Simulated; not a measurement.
**NbC (Niobocarbide, Fm-3m): modes against biaxial strain in the (111) plane**

Aim: how do the optical modes of NbC (Niobocarbide, Fm-3m) shift and split under this strain?

Program: an electronic-structure code. Level of theory: DFT LDA, scalar-relativistic, plane waves, PAW; PAW set soft_1. Results are calculated unless marked as measured.

## Step 1: Starting point

Symmetry: Fm-3m, No. 225, cubic system. The conventional cell has a = 4.469 Å, b = 4.469 Å, c = 4.469 Å, α = 90.00°, β = 90.00°, γ = 90.00°. C has 6 Nb at 2.23 Å nearest. Nb has 6 C at 2.23 Å nearest. Farther neighbours are not listed.

Coordinates:

```cif
data_structure
_symmetry_space_group_name_H-M 'Fm-3m'
_symmetry_Int_Tables_number 225
_cell_length_a 4.4691
_cell_length_b 4.4691
_cell_length_c 4.4691
_cell_angle_alpha 90.000
_cell_angle_beta 90.000
_cell_angle_gamma 90.000
_cell_volume 89.26
loop_
_atom_site_label
_atom_site_type_symbol
_atom_site_symmetry_multiplicity
_atom_site_Wyckoff_symbol
_atom_site_fract_x
_atom_site_fract_y
_atom_site_fract_z
_atom_site_occupancy
C1 C 4 b 0.50000 0.00000 0.00000 1
Nb1 Nb 4 a 0.00000 0.00000 0.00000 1
```

## Step 2: A rough relaxation first

The start is far from rest, so a relaxation with loose tolerances brings it close first.

Contents of input.yaml:

```yaml
crystal:
  lattice:
    - [0.0, 2.23455, 2.23455]
    - [2.23455, 0.0, 2.23455]
    - [2.23455, 2.23455, 0.0]
  atoms:
    - { symbol: C, position: [0.5, 0.5, 0.5] }
    - { symbol: Nb, position: [0.0, 0.0, 0.0] }
kpoints:
  mp_grid: { grid: [8, 8, 8] }
hamiltonian:
  xc: lda
  pseudopotentials: { kind: paw, paw: { folder: soft_1 }, xc_functional: pbe }
scf:
  occupations: { method: gaussian, width: 0.1 }
output:
  forces: true
  stress: true
  eigenvalues: true
relax:
  adjacent_minimum: "off"
  f_tol: 0.05
  max_steps: 80
  cell: { stress_tol: 0.5 }
```

Started as:

```console
$ dft run input.yaml --threads 4 --pin off --max-ram 10240MiB --backend cpu --events-out ev --progress --plain --runs-dir out
```

Numbers of over 12 decimals in the logs are rounded to 6 here.

Log:

```text
The last accepted step is kept in <dir> (removed where the run ends without a failure and the disk answers)
Engine: dft, aarch64-unknown-linux-gnu
Pseudopotentials: kind: paw
Pseudopotential: C, paw, valence charge 4, recommended cutoff 420 eV (normal), soft_1/C.paw
Pseudopotential: Nb, paw, valence charge 13, recommended cutoff 420 eV (normal), soft_1/Nb.paw
Functional definition: SPW92
[...]
--- Relaxed structure (3 steps of the walk, 3 accepted, 1 SCFs on fresh bases) ---
  F+E_penalty+E_count = -4686.86165543 eV   max|allowed force component| = 1.617e-29 eV/Å   (the final SCF, on the basis selected at the relaxed cell)
  cell:  # Å, volume = 21.7095 Å³
    - [0, 2.214149, 2.214149]
    - [2.214149, 0, 2.214149]
    - [2.214149, 2.214149, 0.0]
  atoms:
    - { symbol: C, position: [0.500000, 0.500000, 0.500000] }
    - { symbol: Nb, position: [0, 0, 0] }
[key lines of the parts left out:]
SCF converged after 7 iterations
Free energy (F): -4686.861655 eV
Fermi energy:    19.254698 eV
P = ⅓ Tr σ = -0.2707 GPa (-2.707 kbar)
```

It took 1.3 s on 4 threads of Arm Neoverse V1, shared host; peak memory 0.28 GiB.

The steps of the relaxation:

| step | energy less that of the first step (eV) | largest force component (eV/Å) | pressure (GPa) | volume (Å³) |
| --- | --- | --- | --- | --- |
| 1 | 0.0000 | 0.0000 | -8.89 | 22.32 |
| 2 | -0.0133 | 0.0000 | 5.28 | 21.37 |
| 3 | -0.0183 | 0.0000 | -0.23 | 21.71 |
| 4* | -0.0177 | 0.0000 | -0.27 | 21.71 |

Relaxation steps marked * repeat the geometry before them on a plane-wave basis chosen anew for their cell, so energy and pressure can jump there.

Forces are held to the 48 operations that the run works with; a distortion that breaks them can't arise in this run.

| conventional cell, symmetrised | before | after | change |
| --- | --- | --- | --- |
| a (Å) | 4.469 | 4.428 | -0.9 % |
| b (Å) | 4.469 | 4.428 | -0.9 % |
| c (Å) | 4.469 | 4.428 | -0.9 % |
| volume (Å³/atom) | 11.16 | 10.85 | -2.7 % |

The relaxed structure:

```xyz
2
Lattice="0.0000 2.2141 2.2141 2.2141 0.0000 2.2141 2.2141 2.2141 0.0000" Properties=species:S:1:pos:R:3 pbc="T T T"
C     2.2141    2.2141    2.2141
Nb    0.0000    0.0000    0.0000
```

Numbers from this step:

| Quantity | Value |
| --- | --- |
| pressure | -0.2707 GPa |
| volume per atom | 10.85 Å³ |
| gap on the k-mesh | 0 eV |

In this step the volume went from 11.16 to 10.85 Å³/atom.

## Step 3: Bringing the structure to rest

The cell and atoms are relaxed, since residual forces and stress would shift the frequencies.

input.yaml, the sections that differ from step 2:

```yaml
crystal:
  lattice:
    - [0.0, 2.2141489242, 2.2141489242]
    - [2.2141489242, 0.0, 2.2141489242]
    - [2.2141489242, 2.2141489242, 0.0]
  atoms:
    - { symbol: C, position: [0.5, 0.5, 0.5] }
    - { symbol: Nb, position: [0.0, 0.0, 0.0] }
kpoints:
  mp_grid: { grid: [16, 16, 16] }
output:
  forces: true
  stress: true
  eigenvalues: true
  write_density: true
  write_potential: true
  elf: true
  volumetric_format: npy
relax:
  adjacent_minimum: "off"
  f_tol: 0.005
  max_steps: 80
  cell: { stress_tol: 0.05 }
# hamiltonian, scf: as in step 2
```

Log:

```text
[...]
Crystal: 2 atoms, lattice volume = 21.710 Å³
Basis set: ecut = 420 eV, 411 PW (Γ)
Bands: 13, of which v1, the nominal top of the filled ones, is band 9 counted from 1 (8 counted from 0)
Symmetry: 48 space group operations
[...]
k-points: 145 of 4096
[...]
SCF iter   1: F=—  HF=-4689.125783 eV  |F-HF|=—  |Δ(HF+E_count)|=         —  Δρ=1.68e-1  dr2=8.72e0  ethr=3.10e-3  ⟨swp⟩=5.0  Hψ=9159  notcnv=0
[...]
SCF iter   7: F=-4686.868574 eV  HF=-4686.868574 eV  |F-HF|=4.45e-10  |Δ(HF+E_count)|=   1.73e-8  Δρ=3.27e-6  dr2=1.49e-9  ethr=5.88e-10  ⟨swp⟩=9.7  Hψ=11962  notcnv=0
SCF 1 converged in 7 iterations: F = -4686.868574 eV  dr2 = 1.49e-9
[...]
relax step   1: F+E_penalty+E_count = -4686.86857356 eV  Δ(F+E_penalty+E_count) = +0.000e0 eV  max|allowed force component| = 4.667e-30 eV/Å  Δτ_max = 0.0000 Å  P = -0.296 GPa  Ω = 21.710 Å³  (7 SCF iters, dr2 threshold 1.00e-7 eV, accepted)
Crystal: 2 atoms, lattice volume = 21.681 Å³
[...]
SCF iter   6: F=-4686.868618 eV  HF=-4686.868618 eV  |F-HF|=9.09e-13  |Δ(HF+E_count)|=  2.73e-12  Δρ=6.16e-8  dr2=1.02e-12  ethr=1.00e-12  ⟨swp⟩=4.0  Hψ=7460  notcnv=0
SCF 2 converged in 6 iterations: F = -4686.868618 eV  dr2 = 1.02e-12
relax step   2: F+E_penalty+E_count = -4686.86861844 eV  Δ(F+E_penalty+E_count) = -4.489e-5 eV  max|allowed force component| = 2.465e-30 eV/Å  Δτ_max = 0.0000 Å  P = +0.141 GPa  Ω = 21.681 Å³  energy of the carried Pulay correction = +3.109e-5 eV  (6 SCF iters, dr2 threshold 2.00e-7 eV, accepted)
Crystal: 2 atoms, lattice volume = 21.690 Å³
[...]
SCF iter   6: F=-4686.868612 eV  HF=-4686.868612 eV  |F-HF|=9.09e-13  |Δ(HF+E_count)|=  9.09e-13  Δρ=2.22e-8  dr2=1.24e-13  ethr=1.00e-12  ⟨swp⟩=3.5  Hψ=6607  notcnv=0
SCF 3 converged in 6 iterations: F = -4686.868612 eV  dr2 = 1.24e-13
relax step   3: F+E_penalty+E_count = -4686.86861244 eV  Δ(F+E_penalty+E_count) = +6.007e-6 eV  max|allowed force component| = 1.167e-30 eV/Å  Δτ_max = 0.0000 Å  P = -0.000 GPa  Ω = 21.690 Å³  energy of the carried Pulay correction = +2.107e-5 eV  (6 SCF iters, accepted)
[...]
SCF iter   1: F=—  HF=-4686.868605 eV  |F-HF|=—  |Δ(HF+E_count)|=         —  Δρ=1.32e-6  dr2=2.25e-10  ethr=2.90e-8  ⟨swp⟩=3.2  Hψ=15048  notcnv=0
eigensolver tolerance schedule: the retry pair's looser diagonalisation over-reported the residual by 21939.24 of it (diagonalisation noise at 0.26 of the residual, at the tolerance the schedule requests for it); recorded, not acted on — ethr = c·dr2/N_el stays at c = 1.0e-1
[...]
SCF iter   2: F=—  HF=-4686.868604 eV  |F-HF|=—  |Δ(HF+E_count)|=   9.37e-7  Δρ=5.82e-7  dr2=1.91e-11  ethr=1.32e-12  ⟨swp⟩=3.0  Hψ=3887  notcnv=0
[...]
SCF iter   7: F=-4686.868604 eV  HF=-4686.868604 eV  |F-HF|=9.09e-13  |Δ(HF+E_count)|=  2.73e-12  Δρ=8.54e-10  dr2=1.63e-16  ethr=1.00e-12  ⟨swp⟩=1.9  Hψ=4750  notcnv=0
SCF 4 converged in 7 iterations: F = -4686.868604 eV  dr2 = 1.63e-16
relax step   4: F+E_penalty+E_count = -4686.86860383 eV  Δ(F+E_penalty+E_count) = +8.606e-6 eV  max|allowed force component| = 1.972e-30 eV/Å  Δτ_max = 0.0000 Å  P = -0.002 GPa  Ω = 21.690 Å³  stress off target by 1.53e-3 GPa  SCF on the basis re-selected at this cell (its energy is not comparable with the rows above)  (7 SCF iters)
[...]
SCF converged after 7 iterations
Free energy (F): -4686.868604 eV
[...]
Internal energy: -4686.865032 eV  (E = F + TS)
E sigma→0 (E₀):  -4686.866818 eV
Entropy (-TS):   -0.003571 eV (-1.786 meV/atom)
Fermi energy:    19.111644 eV
[...]
--- Stress (GPa, compression-positive) ---
       -0.001532      -0.000000      -0.000000
       -0.000000      -0.001532       0.000000
       -0.000000      -0.000000      -0.001532
  P = ⅓ Tr σ = -0.0015 GPa (-0.015 kbar)
--- Band table (eV; the first three rows and the last of 145) ---
  k-point 0: bands = [... 5 lower, 17.7524, 17.7524, 17.7524, 18.9001, 18.9001, 18.9001, 19.5130, 19.5130]
  k-point 1: bands = [... 5 lower, 17.2873, 17.5896, 17.5896, 18.3017, 18.3017, 19.1751, 20.4776, 20.4776]
  k-point 2: bands = [... 5 lower, 16.3961, 16.7928, 16.7928, 18.3716, 18.3716, 19.5686, 21.8038, 21.8038]
  k-point 144: bands = [... 5 lower, 14.3861, 14.7012, 14.7012, 20.7188, 20.7188, 22.5283, 24.5471, 24.8879]
--- Relaxed structure (3 steps of the walk, 3 accepted, 1 SCFs on fresh bases) ---
[...]
cell:  # Å, volume = 21.6903 Å³
    - [0, 2.213495, 2.213495]
    - [2.213495, 0, 2.213495]
    - [2.213495, 2.213495, 0]
  atoms:
    - { symbol: C, position: [0.5, 0.5, 0.5] }
    - { symbol: Nb, position: [0, 0, 0] }
```

Run time: 3.4 s. Hardware: 4 threads; peak memory 0.34 GiB; 12 s of CPU time.

Little changed from the start: no atom moved by 0.005 Å and no cell edge by 0.1 %.

This step gave:

| Property | Result |
| --- | --- |
| pressure | -0.001532 GPa |

Electrostatic potential energy in the ac plane of the conventional cell at fractional y = 0.000, with atoms of C and Nb within 0.2 Å of it. With pseudopotentials it is smooth inside the atoms' cores, unlike the true potential.

Values in eV, 14 rows by 14 columns, each cell a mean:
```
-55 -45 -19   6  13  -5 -35 -42 -21   8  12  -5 -33 -53
-37 -26  -5  12  17  11  -5 -10   3  15  15   5 -16 -33
 -8   0  10  16  18  17  13  12  15  18  18  14   5  -5
 12  14  17  18  16  12   6   5   9  15  17  18  15  12
  5  12  17  17  10  -5 -19 -23 -13   3  15  18  15   8
-28 -10  12  14   0 -26 -45 -49 -37 -13   9  15   3 -21
-49 -28   5  12  -8 -37 -55 -56 -49 -23   5  12 -10 -42
-42 -21   8  12  -5 -33 -53 -55 -45 -19   6  13  -5 -35
-10   3  15  15   5 -16 -33 -37 -26  -5  12  17  11  -5
 12  15  18  18  14   5  -5  -8   0  10  16  18  17  13
  5   9  15  17  18  15  12  12  14  17  18  16  12   6
-23 -13   3  15  18  15   8   5  12  17  17  10  -5 -19
-49 -37 -13   9  15   3 -21 -28 -10  12  14   0 -26 -45
-56 -49 -23   5  12 -10 -42 -49 -28   5  12  -8 -37 -55
```
Columns run along a (4.4 Å; values clipped at the 3rd and 97th percentile), rows up along c (4.4 Å), edges of the conventional cell, whose origin can differ from the input's. Atoms in or near the plane, at fractional coordinates: C at (0.50, 0.00), C at (0.00, 0.50), Nb at (0.00, 0.00), Nb at (0.50, 0.50).

Valence density in the ac plane of the conventional cell at fractional y = 0.000, with atoms of C and Nb within 0.2 Å of it. It is the smooth field of the valence electrons, not physical close to the nuclei.

Ten even steps from '_' (0.2 e/Å³) to '@' (5.1 e/Å³), each cell a mean:
```
@@%%--____..::::::..__..**@@
##==..____....::..______--**
::..______________________..
____________________________
..________..--==::________..
::::____..==%%@@##::____..::
::::..__::##@@@@@@==____::::
::::..__..**@@@@%%--____..::
::..______--**##==..____....
____________..::..__________
____________________________
==::________....________..--
@@##::____..::::::____..==%%
@@@@==____::::::::..__::##@@
```
Columns run along a (4.4 Å), rows up along c (4.4 Å), edges of the conventional cell, whose origin can differ from the input's. Atoms in or near the plane, at fractional coordinates: C at (0.50, 0.00), C at (0.00, 0.50), Nb at (0.00, 0.00), Nb at (0.50, 0.50).

ELF in the ac plane of the conventional cell at fractional y = 0.000, with atoms of C and Nb within 0.2 Å of it. It is the smooth field of the valence electrons, not physical close to the nuclei.

Values, 14 rows by 14 columns, each cell a mean:
```
0.44 0.70 0.59 0.27 0.57 0.71 0.38 0.26 0.60 0.72 0.36 0.39 0.70 0.54
0.71 0.67 0.40 0.22 0.53 0.75 0.71 0.69 0.76 0.68 0.34 0.26 0.56 0.70
0.42 0.33 0.19 0.22 0.40 0.53 0.57 0.57 0.55 0.47 0.29 0.18 0.26 0.39
0.36 0.35 0.32 0.27 0.22 0.22 0.27 0.29 0.26 0.21 0.23 0.29 0.34 0.36
0.71 0.71 0.61 0.32 0.19 0.40 0.59 0.62 0.51 0.28 0.21 0.47 0.68 0.72
0.50 0.68 0.71 0.35 0.33 0.67 0.70 0.63 0.71 0.51 0.26 0.55 0.76 0.60
0.10 0.50 0.71 0.36 0.42 0.71 0.44 0.24 0.63 0.62 0.29 0.57 0.69 0.26
0.26 0.60 0.72 0.36 0.39 0.70 0.54 0.44 0.70 0.59 0.27 0.57 0.71 0.38
0.69 0.76 0.68 0.34 0.26 0.56 0.70 0.71 0.67 0.40 0.22 0.53 0.75 0.71
0.57 0.55 0.47 0.29 0.18 0.26 0.39 0.42 0.33 0.19 0.22 0.40 0.53 0.57
0.29 0.26 0.21 0.23 0.29 0.34 0.36 0.36 0.35 0.32 0.27 0.22 0.22 0.27
0.62 0.51 0.28 0.21 0.47 0.68 0.72 0.71 0.71 0.61 0.32 0.19 0.40 0.59
0.63 0.71 0.51 0.26 0.55 0.76 0.60 0.50 0.68 0.71 0.35 0.33 0.67 0.70
0.24 0.63 0.62 0.29 0.57 0.69 0.26 0.10 0.50 0.71 0.36 0.42 0.71 0.44
```
Columns run along a (4.4 Å), rows up along c (4.4 Å), edges of the conventional cell, whose origin can differ from the input's. Atoms in or near the plane, at fractional coordinates: C at (0.50, 0.00), C at (0.00, 0.50), Nb at (0.00, 0.00), Nb at (0.50, 0.50).

In this step the volume went from 10.85 to 10.85 Å³/atom.

## Step 4: Tight relaxation

Phonons need small forces and stress, so the relaxation is finished with tight tolerances on 16×16×16 k points.

input.yaml, the sections that differ from step 3:

```yaml
crystal:
  lattice:
    - [0.0, 2.2134952015, 2.2134952015]
    - [2.2134952015, 0.0, 2.2134952015]
    - [2.2134952015, 2.2134952015, 0.0]
  atoms:
    - { symbol: C, position: [0.5, 0.5, 0.5] }
    - { symbol: Nb, position: [0.0, 0.0, 0.0] }
scf:
  occupations: { method: methfessel_paxton, width: 0.2 }
output:
  forces: true
  stress: true
  eigenvalues: true
relax:
  adjacent_minimum: "off"
  f_tol: 0.001
  max_steps: 60
  cell: { stress_tol: 0.01 }
# kpoints, hamiltonian: as in step 3
```

Log:

```text
[...]
Crystal: 2 atoms, lattice volume = 21.690 Å³
Basis set: ecut = 420 eV, 411 PW (Γ)
Bands: 13, of which v1, the nominal top of the filled ones, is band 9 counted from 1 (8 counted from 0)
Symmetry: 48 space group operations
[...]
k-points: 145 of 4096
[...]
k-point 144: bands = [... 5 lower, 14.3873, 14.7025, 14.7025, 20.7203, 20.7203, 22.5300, 24.5490, 24.8900, ... 4 higher]
--- Relaxed structure (2 steps of the walk, 2 accepted, 1 SCFs on fresh bases) ---
[...]
cell:  # Å, volume = 21.6888 Å³
    - [0, 2.213445, 2.213445]
    - [2.213445, 0, 2.213445]
    - [2.213445, 2.213445, 0]
  atoms:
    - { symbol: C, position: [0.5, 0.5, 0.5] }
    - { symbol: Nb, position: [0, 0, 0] }
[key lines of the parts left out:]
SCF converged after 4 iterations
Free energy (F): -4686.866818 eV
Fermi energy:    19.119380 eV
P = ⅓ Tr σ = 0.0073 GPa (0.073 kbar)
```

It took 2.8 s on 4 threads; peak memory 0.35 GiB.

Little changed from the start: no atom moved by 0.005 Å and no cell edge by 0.1 %.

Numbers from this step:

```yaml
pressure: 0.007307 GPa
volume_per_atom: 10.84 Å³
```

The forces vanish by symmetry and the pressure is 0.007 GPa, within the tolerances set. The cell now holds 10.84 Å³/atom.

## Step 5: Modes at rest

Phonons follow from the second derivative of the energy, found here by linear response.

The modes at rest are the reference of the series.

input.yaml, the sections that differ from step 4:

```yaml
crystal:
  lattice:
    - [0.0, 2.2134451066, 2.2134451066]
    - [2.2134451066, 0.0, 2.2134451066]
    - [2.2134451066, 2.2134451066, 0.0]
  atoms:
    - { symbol: C, position: [0.5, 0.5, 0.5] }
    - { symbol: Nb, position: [0.0, 0.0, 0.0] }
output:
  eigenvalues: true
phonons:
  method: dfpt
# kpoints, hamiltonian, scf: as in step 4
# relax: removed
```

Log:

```text
[...]
Crystal: 2 atoms, lattice volume = 21.689 Å³
Basis set: ecut = 420 eV, 411 PW (Γ), exchange–correlation on 48×48×48 points (8 copies of the dense FFT grid, shifted against one another)
Bands: 13, of which v1, the nominal top of the filled ones, is band 9 counted from 1 (8 counted from 0)
Symmetry: 48 space group operations
k-points: 349 of 4096 (irreducible under 8 space group operations, time reversal used)
[...]
SCF iter   1: F=—  HF=-4689.125386 eV  |F-HF|=—  |Δ(HF+E_count)|=         —  Δρ=1.68e-1  dr2=8.72e0  ethr=3.10e-3  ⟨swp⟩=5.0  Hψ=48777  notcnv=0  defer=4
[...]
SCF iter   9: F=-4686.866818 eV  HF=-4686.866818 eV  |F-HF|=5.46e-12  |Δ(HF+E_count)|=  2.73e-12  S|Δr|=    0.00e0  Δρ=1.32e-7  dr2=5.42e-12  ethr=1.00e-12  ⟨swp⟩=10.5  Hψ=29920  notcnv=0
SCF 1 converged in 9 iterations: F = -4686.866818 eV  dr2 = 5.42e-12
[...]
DFPT response loops at Γ: preconditioner auto → Kerker (q_TF=auto, 2.620 Å⁻¹) (partly filled bands, converged f_vac=0.000); β = 1.00, the filter's whole step (`scf.mixing.beta` (0.50) is not read by the response loops under this deck's `scf.mixing.preconditioner`; to damp them name `kerker` or `kerker_dos`, under which they read `scf.mixing.beta`, and type it under 1.00, their step now; both keys bind the ground state too); Broyden in place of MSR1
SCF converged after 9 iterations
[...]
Free energy (F): -4686.866818 eV
[...]
Internal energy: -4686.866613 eV  (E = F + TS)
E sigma→0 (E₀):  -4686.866767 eV
Entropy (-TS):   -0.000205 eV (-0.103 meV/atom)
Fermi energy:    19.119379 eV
Step filling:    the computed levels leave a gap of 0.0000 eV = 0.0 smearing widths at the electron count; against every level under it full and every level over it empty, smearing changes F+E_penalty+E_count by +0.083 meV and its σ→0 estimate by +0.134 meV
[...]
--- Band table (eV; the first three rows and the last of 349) ---
  k-point 0: bands = [... 5 lower, 17.7537, 17.7537, 17.7537, 18.9015, 18.9015, 18.9015, 19.5144, 19.5144, ... 4 higher]
  k-point 1: bands = [... 5 lower, 17.2885, 17.5909, 17.5909, 18.3031, 18.3031, 19.1765, 20.4791, 20.4791, ... 4 higher]
  k-point 2: bands = [... 5 lower, 16.3973, 16.7940, 16.7940, 18.3729, 18.3729, 19.5700, 21.8054, 21.8054, ... 4 higher]
  k-point 348: bands = [... 5 lower, 14.3873, 14.7025, 14.7025, 20.7203, 20.7203, 22.5300, 24.5490, 24.8900, ... 4 higher]
--- Phonons (Γ-DFPT): 2 representative perturbations + reference, on 349 of 4096 k-points (Σ response iterations 6) ---
  k mesh reduced under 8 symmetry operations, with k and −k counted as one. Each operation leaves every solved perturbation unchanged. A smaller set is not used because it would not reduce the number of displacements times k-points to solve
  ASR residual: 9.291e-5 → 0.000e0 eV/Å²; symmetrization residual: 4.130e-8 eV/Å²
  ASR residual per site (eV/Å²): 2.26e-5 9.29e-5
  Γ frequencies (cm⁻¹): 0.00 0.00 0.00 554.57 554.57 554.57
  non-analytic LO–TO correction: not included (Born effective charges unavailable; polar crystals: no LO–TO splitting at Γ)
```

Run time: 8.9 s. Hardware: 4 threads; peak memory 0.58 GiB; 33 s of CPU time.

Reading the cycles: dr2 is the Hartree energy of the density residual (eV), the measure of convergence; HF is the Harris–Foulkes estimate of the energy, which meets the free energy F at convergence.

This step gave:

* sum-rule residual before enforcement: 9.29e-5 eV/Å²
* point group: m-3m
* highest optical mode at the zone centre (no LO-TO term): 554.6 cm⁻¹
* lowest optical zone-centre mode: 554.6 cm⁻¹

Patterns of degenerate modes are one choice out of their space. Modes at Γ, with each element's share of the kinetic energy:

| mode | frequency (cm⁻¹) | symmetry | C % | Nb % |
| --- | --- | --- | --- | --- |
| 1 | 0.0 | acoustic | 11 | 89 |
| 2 | 0.0 | acoustic | 11 | 89 |
| 3 | 0.0 | acoustic | 11 | 89 |
| 4 | 554.6 | T1u | 89 | 11 |
| 5 | 554.6 | T1u | 89 | 11 |
| 6 | 554.6 | T1u | 89 | 11 |

Displacements in mode 6 (554.6 cm⁻¹), the largest set to 1:
```
C1   0.00  0.08  1.00
Nb2  0.00 -0.01 -0.13
```

Before it was imposed, the acoustic sum rule was missed by 9.3e-5 eV/Å². Small misses are needed for a sound result but don't prove that mesh and cutoff are converged. The lowest optical mode is real, 555 cm⁻¹.

(Continued in part 2 of 2.)

[Logs are printed without paths, hosts, clocks, repeated set-up lines and the standing remarks that a program may print on its own settings, such as how far it seeks lower states.]

[Hosts, paths, dates, database ids (printed as entryN), source tags and the programs' standing remarks are cut or masked in the printed files.]
